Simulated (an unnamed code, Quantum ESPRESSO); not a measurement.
# Mode couplings of SrBi3 (Pm-3m) in a second program, part 2 of 3

Each step names its level of theory.

So far, highest frequency, solved or plainly interpolated (cm⁻¹): step 3 (deformation potentials: PseudoDojo files, cutoff 925.187 …) 119. The relaxed cell has a = 4.984 Å (conventional setting).

### Step 4. Ground state with pw.x

ph.x needs a tightly converged ground state on the same k mesh; the cell is that of the step before.

This step: DFT PBEsol, scalar-relativistic, plane waves, PseudoDojo norm-conserving pseudopotentials (Quantum ESPRESSO 7.5).

Input file pw.in:

```
&control
   calculation = 'scf'
   prefix = 'x'
   outdir = './tmp'
   pseudo_dir = './pseudo'
   tprnfor = .true.
   tstress = .true.
/
&system
   ibrav = 1
   celldm(1) = 9.41767268
   nat = 4
   ntyp = 2
   ecutwfc = 68.0
   ecutrho = 272.0
   occupations = 'smearing'
   smearing = 'fd'
   degauss = 0.00734986
   nbnd = 43
/
&electrons
   conv_thr = 1.0d-11
   mixing_beta = 0.5
/
ATOMIC_SPECIES
 Sr     87.6200  Sr.upf
 Bi    208.9804  Bi.upf
ATOMIC_POSITIONS crystal
 Sr     0.000000000   0.000000000   0.000000000
 Bi     0.500000000   0.500000000   0.000000000
 Bi     0.500000000   0.000000000   0.500000000
 Bi     0.000000000   0.500000000   0.500000000
K_POINTS automatic
 4 4 4 0 0 0
```

Run with:

```sh
$ OMP_NUM_THREADS=1 mpirun -n 8 pw.x -nk 8 -in pw.in > pw.x.log
```

Output:

```text
Program PWSCF v.7.5

     This program is part of the open-source Quantum ESPRESSO suite
     for quantum simulation of materials; please cite
         "P. Giannozzi et al., J. Phys.:Condens. Matter 21 395502 (2009);
         "P. Giannozzi et al., J. Phys.:Condens. Matter 29 465901 (2017);
         "P. Giannozzi et al., J. Chem. Phys. 152 154105 (2020);
     in publications or presentations arising from this work. More details at

     G-vector sticks info
     --------------------
     sticks:   dense  smooth     PW     G-vecs:    dense   smooth      PW
     Sum        1917    1917    553                63317    63317    9771

     Using Slab Decomposition

     bravais-lattice index     =            1
     lattice parameter (alat)  =       9.4177  a.u.
     unit-cell volume          =     835.2775 (a.u.)^3
     number of atoms/cell      =            4
     number of atomic types    =            2
     number of electrons       =        55.00
     number of Kohn-Sham states=           43
     kinetic-energy cutoff     =      68.0000  Ry
     charge density cutoff     =     272.0000  Ry
     scf convergence threshold =      1.0E-11
     mixing beta               =       0.5000
     number of iterations used =            8  plain     mixing
     Exchange-correlation= PBESOL
                           (   1   4  10   8   0   0   0)

     celldm(1)=   9.417673  celldm(2)=   0.000000  celldm(3)=   0.000000
     celldm(4)=   0.000000  celldm(5)=   0.000000  celldm(6)=   0.000000

     crystal axes: (cart. coord. in units of alat)
               a(1) = (   1.000000   0.000000   0.000000 )
               a(2) = (   0.000000   1.000000   0.000000 )
               a(3) = (   0.000000   0.000000   1.000000 )

     reciprocal axes: (cart. coord. in units 2 pi/alat)
               b(1) = (  1.000000  0.000000  0.000000 )
               b(2) = (  0.000000  1.000000  0.000000 )
               b(3) = (  0.000000  0.000000  1.000000 )

     PseudoPot. # 1 for Sr read from file:
     ./pseudo/Sr.upf
     Pseudo is Norm-conserving + core correction, Zval = 10.0
     Using radial grid of 1834 points,  6 beta functions with:
                l(1) =   0
                l(2) =   0
                l(3) =   1
                l(4) =   1
                l(5) =   2
                l(6) =   2

     PseudoPot. # 2 for Bi read from file:
     ./pseudo/Bi.upf
     Pseudo is Norm-conserving + core correction, Zval = 15.0
     Using radial grid of 1472 points,  6 beta functions with:
                l(1) =   0
                l(2) =   0
                l(3) =   1
                l(4) =   1
                l(5) =   2
                l(6) =   2

     atomic species   valence    mass     pseudopotential
     Sr               10.00    87.62000     Sr( 1.00)
     Bi               15.00   208.98040     Bi( 1.00)

     48 Sym. Ops., with inversion, found

   Cartesian axes

     site n.     atom                  positions (alat units)
         1        Sr     tau(   1) = (   0.0000000   0.0000000   0.0000000  )
         2        Bi     tau(   2) = (   0.5000000   0.5000000   0.0000000  )
         3        Bi     tau(   3) = (   0.5000000   0.0000000   0.5000000  )
         4        Bi     tau(   4) = (   0.0000000   0.5000000   0.5000000  )

     number of k points=    10  Fermi-Dirac smearing, width (Ry)=  0.0073
                       cart. coord. in units 2pi/alat
        k(    1) = (   0.0000000   0.0000000   0.0000000), wk =   0.0312500
        k(    2) = (   0.0000000   0.0000000   0.2500000), wk =   0.1875000
        k(    3) = (   0.0000000   0.0000000  -0.5000000), wk =   0.0937500
        k(    4) = (   0.0000000   0.2500000   0.2500000), wk =   0.3750000
        k(    5) = (   0.0000000   0.2500000  -0.5000000), wk =   0.3750000
        k(    6) = (   0.0000000  -0.5000000  -0.5000000), wk =   0.0937500
        k(    7) = (   0.2500000   0.2500000   0.2500000), wk =   0.2500000
        k(    8) = (   0.2500000   0.2500000  -0.5000000), wk =   0.3750000
        k(    9) = (   0.2500000  -0.5000000  -0.5000000), wk =   0.1875000
        k(   10) = (  -0.5000000  -0.5000000  -0.5000000), wk =   0.0312500

     Dense  grid:    63317 G-vectors     FFT dimensions: (  50,  50,  50)

     Initial potential from superposition of free atoms

     starting charge      54.9899, renormalised to      55.0000
     Starting wfcs are   32 randomized atomic wfcs +   11 random wfcs

     Self-consistent Calculation

     iteration #  1     ecut=    68.00 Ry     beta= 0.50
     Davidson diagonalization with overlap
     ethr =  1.00E-02,  avg # of iterations =  5.7

     Threshold (ethr) on eigenvalues was too large:
     Diagonalizing with lowered threshold

     Davidson diagonalization with overlap
     ethr =  4.54E-05,  avg # of iterations =  7.8

     total energy              =    -560.12132277 Ry
     estimated scf accuracy    <       0.02599033 Ry

     iteration #  2     ecut=    68.00 Ry     beta= 0.50
     Davidson diagonalization with overlap
     ethr =  4.73E-05,  avg # of iterations =  2.2

     total energy              =    -560.12709941 Ry
     estimated scf accuracy    <       0.00184138 Ry

     iteration #  3     ecut=    68.00 Ry     beta= 0.50
     Davidson diagonalization with overlap
     ethr =  3.35E-06,  avg # of iterations =  4.7

     total energy              =    -560.12737020 Ry
     estimated scf accuracy    <       0.00029462 Ry

     iteration #  4     ecut=    68.00 Ry     beta= 0.50
     Davidson diagonalization with overlap
     ethr =  5.36E-07,  avg # of iterations =  3.2

     total energy              =    -560.12738680 Ry
     estimated scf accuracy    <       0.00001615 Ry

     iteration #  5     ecut=    68.00 Ry     beta= 0.50
     Davidson diagonalization with overlap
     ethr =  2.94E-08,  avg # of iterations =  2.0

     total energy              =    -560.12738807 Ry
     estimated scf accuracy    <       0.00000025 Ry

     iteration #  6     ecut=    68.00 Ry     beta= 0.50
     Davidson diagonalization with overlap
     ethr =  4.49E-10,  avg # of iterations =  3.3

     total energy              =    -560.12738817 Ry
     estimated scf accuracy    <       0.00000002 Ry

     iteration #  7     ecut=    68.00 Ry     beta= 0.50
     Davidson diagonalization with overlap
     ethr =  3.84E-11,  avg # of iterations =  2.3

     total energy              =    -560.12738818 Ry
     estimated scf accuracy    <          7.8E-10 Ry

     iteration #  8     ecut=    68.00 Ry     beta= 0.50
     Davidson diagonalization with overlap
     ethr =  1.42E-12,  avg # of iterations =  2.3

     total energy              =    -560.12738818 Ry
     estimated scf accuracy    <          5.8E-11 Ry

     iteration #  9     ecut=    68.00 Ry     beta= 0.50
     Davidson diagonalization with overlap
     ethr =  1.05E-13,  avg # of iterations =  2.2

     End of self-consistent calculation

          k = 0.0000 0.0000 0.0000 (  7881 PWs)   bands (ev):

   -24.2035 -11.4705 -11.4705 -11.4705 -11.4664 -11.3646 -11.3646 -11.3404
   -11.3404 -11.3364 -11.3364 -11.3364 -11.2551 -11.2551 -11.2551 -11.2433
    -6.2869  -6.2869  -6.2869  -1.4934   1.8131   1.8131   7.8251   7.8251
     7.8251  11.7693  11.7693  11.7693  12.7874  13.3778  13.3778  14.0479
    14.0479  14.0479  14.2608  14.2608  14.2608  17.6473  19.7848  19.7848
    19.7848  20.7890  21.3668

          k = 0.0000 0.0000 0.2500 (  7945 PWs)   bands (ev):

   -24.2031 -11.4674 -11.4509 -11.4411 -11.4411 -11.3646 -11.3539 -11.3495
   -11.3396 -11.3394 -11.3388 -11.3388 -11.2866 -11.2866 -11.2578 -11.2551
    -6.3184  -6.2787  -6.2787  -1.1483   1.1793   1.8716   8.0485   8.0485
     8.4091  10.3062  10.9217  10.9217  12.2968  13.6109  13.6109  13.9883
    14.0960  14.1580  15.5694  15.5694  15.6557  18.4636  18.6576  20.2461
    20.9311  20.9311  21.1614

          k = 0.0000 0.0000-0.5000 (  7920 PWs)   bands (ev):

   -24.2026 -11.4641 -11.4275 -11.3800 -11.3773 -11.3773 -11.3620 -11.3620
   -11.3600 -11.3429 -11.3408 -11.3317 -11.3317 -11.3231 -11.2810 -11.2551
    -6.3490  -6.2704  -6.2704  -0.4917   0.2734   1.9330   8.3445   8.3445
     9.3938   9.5581  10.2929  10.2929  10.7630  13.1092  13.1092  14.2861
    14.8306  15.7912  17.5858  17.5858  17.5869  17.7832  17.9733  18.1326
    19.0287  19.0287  22.7623

          k = 0.0000 0.2500 0.2500 (  7899 PWs)   bands (ev):

   -24.2027 -11.4447 -11.4432 -11.4318 -11.4209 -11.3693 -11.3558 -11.3517
[...]
19.8690  20.5258  20.5635

          k = 0.0000 0.2500-0.5000 (  7888 PWs)   bands (ev):

[...]
19.3806  19.7398  21.1006

          k = 0.0000-0.5000-0.5000 (  7884 PWs)   bands (ev):

[...]
20.2792  20.2792  21.1796

          k = 0.2500 0.2500 0.2500 (  7922 PWs)   bands (ev):

[...]
19.2292  21.3478  21.3479

          k = 0.2500 0.2500-0.5000 (  7912 PWs)   bands (ev):

[...]
20.0734  20.8374  21.1752

          k = 0.2500-0.5000-0.5000 (  7920 PWs)   bands (ev):

[...]
-6.3220  -6.3220  -6.2857   0.5058   0.6473   0.6473   7.0040   7.1203
     8.2002   8.2002  12.5634  12.5634  12.6907  13.6746  14.0592  14.7975
    15.3827  15.4099  16.6801  16.7640  16.7640  18.7259  18.7259  19.9490
    20.6352  20.9429  20.9429

          k =-0.5000-0.5000-0.5000 (  8024 PWs)   bands (ev):

   -24.2015 -11.4256 -11.4256 -11.4256 -11.3983 -11.3983 -11.3983 -11.3906
   -11.3439 -11.3439 -11.3439 -11.3188 -11.3188 -11.2553 -11.2553 -11.2553
    -6.3151  -6.3151  -6.3151   0.6752   0.6752   0.6752   6.1116   7.5513
     7.5513   7.5513  12.7258  14.8319  14.8319  14.8319  14.8884  14.8884
    15.3199  15.3199  15.3199  15.5117  15.5117  20.0261  20.0261  20.0261
    20.0372  20.0372  20.2358

     the Fermi energy is    11.2494 ev

!    total energy              =    -560.12738818 Ry
     estimated scf accuracy    <          7.3E-12 Ry
     smearing contrib. (-TS)   =      -0.00280672 Ry
     internal energy E=F+TS    =    -560.12458145 Ry

     The total energy is F=E-TS. E is the sum of the following terms:
     one-electron contribution =    -147.42459124 Ry
     hartree contribution      =     105.53031447 Ry
     xc contribution           =    -145.57146296 Ry
     ewald contribution        =    -372.65884172 Ry

     convergence has been achieved in   9 iterations

     Forces acting on atoms (cartesian axes, Ry/au):

     atom    1 type  1   force =     0.00000000    0.00000000    0.00000000
     atom    2 type  2   force =     0.00000000    0.00000000    0.00000000
     atom    3 type  2   force =     0.00000000    0.00000000    0.00000000
     atom    4 type  2   force =     0.00000000    0.00000000    0.00000000

     Total force =     0.000000     Total SCF correction =     0.000000

     Computing stress (Cartesian axis) and pressure

          total   stress  (Ry/bohr**3)                   (kbar)     P=       -0.40
  -0.00000270   0.00000000   0.00000000           -0.40        0.00        0.00
   0.00000000  -0.00000270   0.00000000            0.00       -0.40        0.00
   0.00000000   0.00000000  -0.00000270            0.00        0.00       -0.40

     Writing all to output data dir ./tmp/x.save/ :
     XML data file, charge density, pseudopotentials, collected wavefunctions

   JOB DONE.
```

This step gave:

| Item | Value |
| --- | --- |
| pressure | -0.04 GPa |

With these potentials, mesh and smearing the cell is at -0.04 GPa.

[end of part 2 of 3]

[Logs are printed without paths, hosts, clocks, repeated set-up lines and the standing remarks that a program may print on its own settings, such as how far it seeks lower states.]

[Hosts, paths, dates, database ids (printed as entryN), source tags and the programs' standing remarks are cut or masked in the printed files.]
